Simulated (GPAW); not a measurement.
# LiMnO2 (C2/m): the O K absorption edge

What does one-electron theory with a core hole give for the O K edge of LiMnO2 (C2/m)?

Main program and level: GPAW 26.7.0; X-ray absorption from dipole matrix elements to empty bands, plane-wave PAW LDA+U.

### 1. Set-up

The structure is monoclinic, space group C2/m (No. 12). Conventional cell: a = 5.441 Å, b = 2.810 Å, c = 5.358 Å, α = 90.00°, β = 116.23°, γ = 90.00°. Nearest to Mn lie 6 O at 1.92 to 2.33 Å. Nearest to O lie 3 Mn at 1.92 to 2.33 Å and 3 Li at 2.09 to 2.26 Å. Li has 6 O at 2.09 to 2.26 Å nearest. Farther neighbours and most contacts between anions are not listed.

### 2. The field without a hole

The ground state comes first: it tells whether the system has a gap, which decides how the excited electron is treated.

File scf.py:

```python
import numpy as np
from ase import Atoms
from ase.parallel import parprint, paropen
from gpaw import GPAW, PW, FermiDirac, Mixer, MixerDif, setup_paths
from gpaw.test import gen
setup_paths.insert(0, '.')
gen('O', name='nch1s', xcname='LDA', corehole=(1, 0, 0), write_xml=True)
from gpaw.mpi import world
world.barrier()

atoms = Atoms('Mn2O4Li2',
    cell=[[5.4407413, 0, 0],
     [0.35268205, 1.40493724, 4.80625565],
     [0.35268205, -1.40493724, 4.80625565]],
    scaled_positions=[[0, 0, 0],
     [0.5, 0.5, 0.5],
     [0.89051023, 0.38311731, 0.38311731],
     [0.39051023, 0.88311731, 0.88311731],
     [0.60948977, 0.11688269, 0.11688269],
     [0.10948977, 0.61688269, 0.61688269],
     [0.25, 0.25, 0.25],
     [0.75, 0.75, 0.75]],
    magmoms=[4.0, -4.0, 0.0, 0.0, 0.0, 0.0, 0.0, 0.0],
    pbc=True)
atoms.calc = calc = GPAW(legacy_gpaw=True, mode=PW(500, force_complex_dtype=True), xc='LDA', setups={'Mn': ':d,3.9', 2: 'nch1s'},
    kpts={'size': (3, 5, 5), 'gamma': True}, occupations=FermiDirac(0.05),
    charge=0, mixer=MixerDif(0.05, 8, 50), maxiter=150,
    convergence={'density': 0.0001, 'eigenstates': 1e-6}, txt='scf.txt')
energy = atoms.get_potential_energy() + calc.get_reference_energy()
ef = calc.get_fermi_level()
out = dict(energy=energy, fermi=ef, forces=atoms.get_forces().tolist(), magmoms=atoms.get_magnetic_moments().tolist())
parprint(f'all-electron energy {energy:.4f} eV, Fermi level {ef:.4f} eV')
ev = np.array([[calc.get_eigenvalues(k, s) for k in range(len(calc.get_ibz_k_points()))] for s in range(calc.get_number_of_spins())])
out['homo'], out['lumo'], out['counts'] = ev[ev < ef].max(), ev[ev > ef].min(), sorted(set((ev < ef).sum((0, 2)).tolist()))
out['filled'] = (ev[:, 0] < ef).sum(1).tolist()
import json
with paropen('out.json', 'w') as f:
    json.dump(out, f)
```

Launch:

```
$ OMP_NUM_THREADS=1 mpirun -n 2 gpaw python scf.py
```

Numbers of over 12 decimals in the logs are rounded to 6 here.

What it wrote:

```text
Input parameters:
  convergence: {density: 0.0001,
                eigenstates: 1e-06}
  kpts: {gamma: True,
         size: (3, 5, 5)}
  maxiter: 150
  mixer: {backend: pulay,
          beta: 0.05,
          method: difference,
          nmaxold: 8,
          weight: 50}
  mode: {ecut: 500.0,
         force_complex_dtype: True,
         name: pw}
  occupations: {fixmagmom: False,
                name: fermi-dirac,
                width: 0.05}
  setups: {2: nch1s,
           Mn: :d,3.9}

Initialize ...

[... PAW data sets ...]

Reference energy: -71421.793813  # eV

Spin-polarized calculation.
Initial magnetic moment: 0.000000

[... convergence settings ...]
Symmetries present (total): 2
  [... symmetry matrices ...]

75 k-points: 3 x 5 x 5 Monkhorst-Pack grid
24 k-points in the irreducible part of the Brillouin zone
       k-points in crystal coordinates                weights
   0:     0.00000000    0.00000000    0.00000000          1/75
   1:     0.00000000    0.20000000   -0.20000000          2/75
   2:     0.00000000    0.20000000    0.00000000          4/75
   3:     0.00000000    0.20000000    0.20000000          2/75
   4:     0.00000000    0.40000000   -0.40000000          2/75
   5:     0.00000000    0.40000000   -0.20000000          4/75
   6:     0.00000000    0.40000000    0.00000000          4/75
   7:     0.00000000    0.40000000    0.20000000          4/75
   8:     0.00000000    0.40000000    0.40000000          2/75
   9:     0.33333333   -0.40000000   -0.40000000          2/75
          ...
  23:     0.33333333    0.40000000    0.40000000          2/75

Wave functions: Plane wave expansion
  Cutoff energy: 500.000 eV
  Number of coefficients (min, max): 1849, 1879
  Pulay-stress correction: 0.000000 eV/Ang^3 (de/decut=0.000000)
  Using FFTW library
  Wavefunction extrapolation:
    Improved wavefunction reuse through dual PAW basis

Occupation numbers: Fermi-Dirac:
  width: 0.0500  # eV

Eigensolver
   Davidson(niter=2)

Densities:
  Coarse grid: 30*27*27 grid
  Fine grid: 60*54*54 grid
  Total Charge: 0.000000

Density mixing:
  Method: difference
  Backend: pulay
  Linear mixing parameter: 0.05
  old densities: 8
  Width of damping distribution: 1.1
  Damping of long wavelength oscillations: 50

[... Hamiltonian set-up ...]
Number of atoms: 8
Number of atomic orbitals: 50
Number of bands in calculation: 38
Number of valence electrons: 56
Bands to converge: occupied

... initialized

Initializing position-dependent things.

Density initialized from atomic densities
Creating initial wave functions:
  38 bands from LCAO basis set

             O

                  Li
         O

              Mn
                   O

           Li
               O

       Mn

Atomic positions and initial magnetic moments

Positions:
   0 Mn     0.000000    0.000000    0.000000    ( 0.0000,  0.0000,  4.0000)
   1 Mn     3.073053    0.000000    4.806256    ( 0.0000,  0.0000, -4.0000)
   2 O      5.115273    0.000000    3.682719    ( 0.0000,  0.0000,  0.0000)
   3 O      2.747584   -0.000000    8.488975    ( 0.0000,  0.0000,  0.0000)
   4 O      3.398521   -0.000000    1.123536    ( 0.0000,  0.0000,  0.0000)
   5 O      1.030832    0.000000    5.929792    ( 0.0000,  0.0000,  0.0000)
   6 Li     1.536526    0.000000    2.403128    ( 0.0000,  0.0000,  0.0000)
   7 Li     4.609579    0.000000    7.209383    ( 0.0000,  0.0000,  0.0000)

Unit cell:
           periodic     x           y           z      points  spacing
  1. axis:    yes    5.440741    0.000000    0.000000    30     0.1809
  2. axis:    yes    0.352682    1.404937    4.806256    27     0.0999
  3. axis:    yes    0.352682   -1.404937    4.806256    27     0.0999

  Lengths:   5.440741   5.019793   5.019793
  Angles:   32.506025  85.971178  85.971178

Effective grid spacing dv^(1/3) = 0.1498

iter:   1   -62.316249                   +0.0000
iter:   2   -62.148177   -0.78  -1.06    +0.0000
iter:   3   -59.597924   -0.55  -1.11    +0.0000
iter:   4   -59.606000   -2.04  -1.42    +0.0000
iter:   5   -61.815080   -0.99  -1.42    +0.0000
iter:   6   -59.541061   -0.91  -1.37    +0.0000
iter:   7   -59.547599   -2.09  -2.00    +0.0000
iter:   8   -59.544100c  -1.99  -2.01    +0.0000
iter:   9   -59.489731   -2.71  -2.24    +0.0000
iter:  10   -59.489981   -4.04  -3.00    +0.0000
iter:  11   -59.489722c  -4.53  -3.01    -0.0000
iter:  12   -59.489873c  -5.11  -3.58    -0.0000
iter:  13   -59.489876c  -5.07  -3.52    -0.0000
iter:  14   -59.489830c  -5.80  -3.52    -0.0000
iter:  15   -59.489834c  -6.47c -4.37c   -0.0000

Converged after 15 iterations.

Dipole moment: (0.000000, 0.000000, -0.000000) |e|*Ang

Total magnetic moment: (0.000000, 0.000000, -0.000000)
Local magnetic moments:
   0 Mn ( 0.000000,  0.000000,  3.708434)
   1 Mn ( 0.000000,  0.000000, -3.708438)
   2 O  ( 0.000000,  0.000000, -0.032360)
   3 O  ( 0.000000,  0.000000,  0.032358)
   4 O  ( 0.000000,  0.000000,  0.032358)
   5 O  ( 0.000000,  0.000000, -0.032360)
   6 Li ( 0.000000,  0.000000,  0.000000)
   7 Li ( 0.000000,  0.000000,  0.000000)

Energy contributions relative to reference atoms: (reference = -71421.793813)

Kinetic:        +57.541606
Potential:      -53.119261
External:        +0.000000
XC:             -64.044846
Entropy (-ST):   -0.000000
Local:           +0.132667
SIC:             +0.000000
--------------------------
Free energy:    -59.489834
Extrapolated:   -59.489834

Spin contamination: 4.001104 electrons
Showing only first 2 kpts
                      Up                     Down
 Kpt  Band  Eigenvalues  Occupancy  Eigenvalues  Occupancy
  0    26      3.60602    1.00000      3.60601    1.00000
  0    27      4.49462    1.00000      4.49460    1.00000
  0    28      7.45990    0.00000      7.45987    0.00000
  0    29      7.89507    0.00000      7.89512    0.00000

  1    26      3.83650    1.00000      3.83651    1.00000
  1    27      4.17892    1.00000      4.17888    1.00000
  1    28      7.26685    0.00000      7.26681    0.00000
  1    29      8.28763    0.00000      8.28767    0.00000

Fermi level: 5.74762

Gap: 2.180 eV
Transition (v -> c):
  (s=0, k=8, n=27, [0.00, 0.40, 0.40]) -> (s=1, k=4, n=28, [0.00, 0.40, -0.40])
Direct/indirect transitions are different
Direct gap: 2.332 eV
Transition at: (s=0->1, k=4, n=27, [0.00, 0.40, -0.40])

Forces in eV/Ang:
  0 Mn    0.00000    0.00000    0.00000
  1 Mn    0.00000    0.00000    0.00000
  2 O    -0.00845    0.00000    0.18646
  3 O    -0.00847    0.00000    0.18645
  4 O     0.00847    0.00000   -0.18645
  5 O     0.00845    0.00000   -0.18646
  6 Li    0.00000    0.00000    0.00000
  7 Li   -0.00000    0.00000   -0.00000
Scalar-relativistic atomic LDA calculation for O (Oxygen, Z=8)
Core hole in 1s state (1s occupation: 2.0)
300 radial gridpoints.
|------------------------------------------------|
|------------------------------------------------|
[... the atom generator's iteration count ...]

Energy contributions:
-------------------------
Kinetic:      +74.266897
XC:            -7.772280
Potential:   -141.018865
-------------------------
Total:        -74.524248

state      eigenvalue         ekin         rmax
-----------------------------------------------
1s^2.0 :   -18.772897    28.821965        0.130
2s^2.0 :    -0.872866     3.204810        0.874
2p^4.0 :    -0.337925     2.553337        0.813
-----------------------------------------------
(units: Bohr and Hartree)

Generating PAW setup
Kinetic energy of the core from tauc = 57.689706
Cutoffs:
rc(s)=1.300
rc(p)=1.130
rc(d)=1.170
rc(vbar)=1.300
rc(comp)=1.260
rc(nct)=1.300

Kinetic energy of the core states: 57.643930
Charge: 0.0
Core electrons: 2.0
Valence electrons: 6.0
Pseudo-core charge: 0.000776
Shape function alpha=6.299
Pseudo-electron charge 5.666261
state    eigenvalue         norm
--------------------------------
2s(2) :    -0.872866     1.079797
*s    :     0.127134
2p(4) :    -0.337925     0.876472
*p    :     0.662075
*d    :     0.000000
--------------------------------

Diagonalizing with gridspacing h=0.050

state   all-electron     PAW
-------------------------------
2s:      -0.872866    -0.873954
2p:      -0.337925    -0.341740
*d:                    0.050276
*f:                    0.077289
-------------------------------
all-electron energy -71481.2836 eV, Fermi level 5.7476 eV
```

Run time: 54 s. Hardware: 2 MPI ranks of Arm Neoverse V2, shared host; peak memory 0.35 GiB.

The mesh shows a gap of 2.18 eV, so the hole is first treated in a charged cell, without the excited electron.

Site moments (μB): 3.71, -3.71, -0.03, 0.03, 0.03, -0.03, 0.00, 0.00.

### 3. Supercell without a hole, the energy reference

The photon energy needs a difference of total energies, so the cell and mesh of the coming hole run are first run without a hole.

File scf.py:

```python
import numpy as np
from ase import Atoms
from ase.parallel import parprint, paropen
from gpaw import GPAW, PW, FermiDirac, Mixer, MixerDif, setup_paths
from gpaw.test import gen
setup_paths.insert(0, '.')
gen('O', name='nch1s', xcname='LDA', corehole=(1, 0, 0), write_xml=True)
from gpaw.mpi import world
world.barrier()

atoms = Atoms('Mn4O8Li4',
    cell=[[-0.35268205, -1.40493724, -4.80625565],
     [-5.4407413, 0, 0],
     [0, 5.61974898, 0]],
    scaled_positions=[[0, 0, 0],
     [0, 0, 0.5],
     [0, 0.5, 0.75],
     [0, 0.5, 0.25],
     [0.23376538, 0.10948977, 0.80844134],
     [0.23376538, 0.10948977, 0.30844134],
     [0.23376538, 0.60948977, 0.55844134],
     [0.23376538, 0.60948977, 0.05844134],
     [0.76623462, 0.39051023, 0.94155866],
     [0.76623462, 0.39051023, 0.44155866],
     [0.76623462, 0.89051023, 0.69155866],
     [0.76623462, 0.89051023, 0.19155865],
     [0.5, 0.75, 0.875],
     [0.5, 0.75, 0.375],
     [0.5, 0.25, 0.625],
     [0.5, 0.25, 0.125]],
    magmoms=[4.0, 4.0, -4.0, -4.0, 0.0, 0.0, 0.0, 0.0, 0.0, 0.0, 0.0, 0.0, 0.0, 0.0, 0.0, 0.0],
    pbc=True)
atoms.calc = calc = GPAW(legacy_gpaw=True, mode=PW(500, force_complex_dtype=True), xc='LDA', setups={'Mn': ':d,3.9', 4: 'nch1s'},
    kpts={'size': (3, 2, 2), 'gamma': True}, occupations=FermiDirac(0.02),
    charge=0, mixer=MixerDif(0.05, 8, 50), maxiter=150,
    convergence={'density': 0.0001, 'eigenstates': 1e-6}, txt='scf.txt')
energy = atoms.get_potential_energy() + calc.get_reference_energy()
ef = calc.get_fermi_level()
out = dict(energy=energy, fermi=ef, forces=atoms.get_forces().tolist(), magmoms=atoms.get_magnetic_moments().tolist())
parprint(f'all-electron energy {energy:.4f} eV, Fermi level {ef:.4f} eV')
ev = np.array([[calc.get_eigenvalues(k, s) for k in range(len(calc.get_ibz_k_points()))] for s in range(calc.get_number_of_spins())])
out['homo'], out['lumo'], out['counts'] = ev[ev < ef].max(), ev[ev > ef].min(), sorted(set((ev < ef).sum((0, 2)).tolist()))
out['filled'] = (ev[:, 0] < ef).sum(1).tolist()
import json
with paropen('out.json', 'w') as f:
    json.dump(out, f)
```

What it wrote:

```text
Input parameters:
  convergence: {density: 0.0001,
                eigenstates: 1e-06}
  kpts: {gamma: True,
         size: (3, 2, 2)}
  maxiter: 150
  mixer: {backend: pulay,
          beta: 0.05,
          method: difference,
          nmaxold: 8,
          weight: 50}
  mode: {ecut: 500.0,
         force_complex_dtype: True,
         name: pw}
  occupations: {fixmagmom: False,
                name: fermi-dirac,
[...]
2s(2) :    -0.872866     1.079797
*s    :     0.127134
2p(4) :    -0.337925     0.876472
*p    :     0.662075
*d    :     0.000000
--------------------------------

Diagonalizing with gridspacing h=0.050

state   all-electron     PAW
-------------------------------
2s:      -0.872866    -0.873954
2p:      -0.337925    -0.341740
*d:                    0.050276
*f:                    0.077289
-------------------------------
all-electron energy -142962.5405 eV, Fermi level 6.2893 eV
[key lines of the parts left out:]
Converged after 16 iterations.
Dipole moment: (-0.000000, -0.000000, 0.000000) |e|*Ang
Free energy:   -118.952923
Fermi level: 6.28933
```

The job ended after 61 s (2 MPI ranks; peak memory 0.4 GiB; 2 min of CPU time).

Reference energy: -142962.541 eV with the cores included.

[end of part 1 of 3]

[Banner, clock and machine lines of the logs are left out without a mark of their own.]

[Logs are printed without paths, hosts, clocks, repeated set-up lines and the standing remarks that a program may print on its own settings, such as how far it seeks lower states.]

[Hosts, paths, dates, database ids (printed as entryN), source tags and the programs' standing remarks are cut or masked in the printed files.]

[Lists of maxima count a maximum above −3 eV only where it reaches 4 % of the highest in the window and stands out from its surroundings by 2 % of it (1.5 % where it reaches 55 %); shoulders and weaker maxima are passed over, and of the rest the first, up to two pre-edge ones and the few strongest are named.]
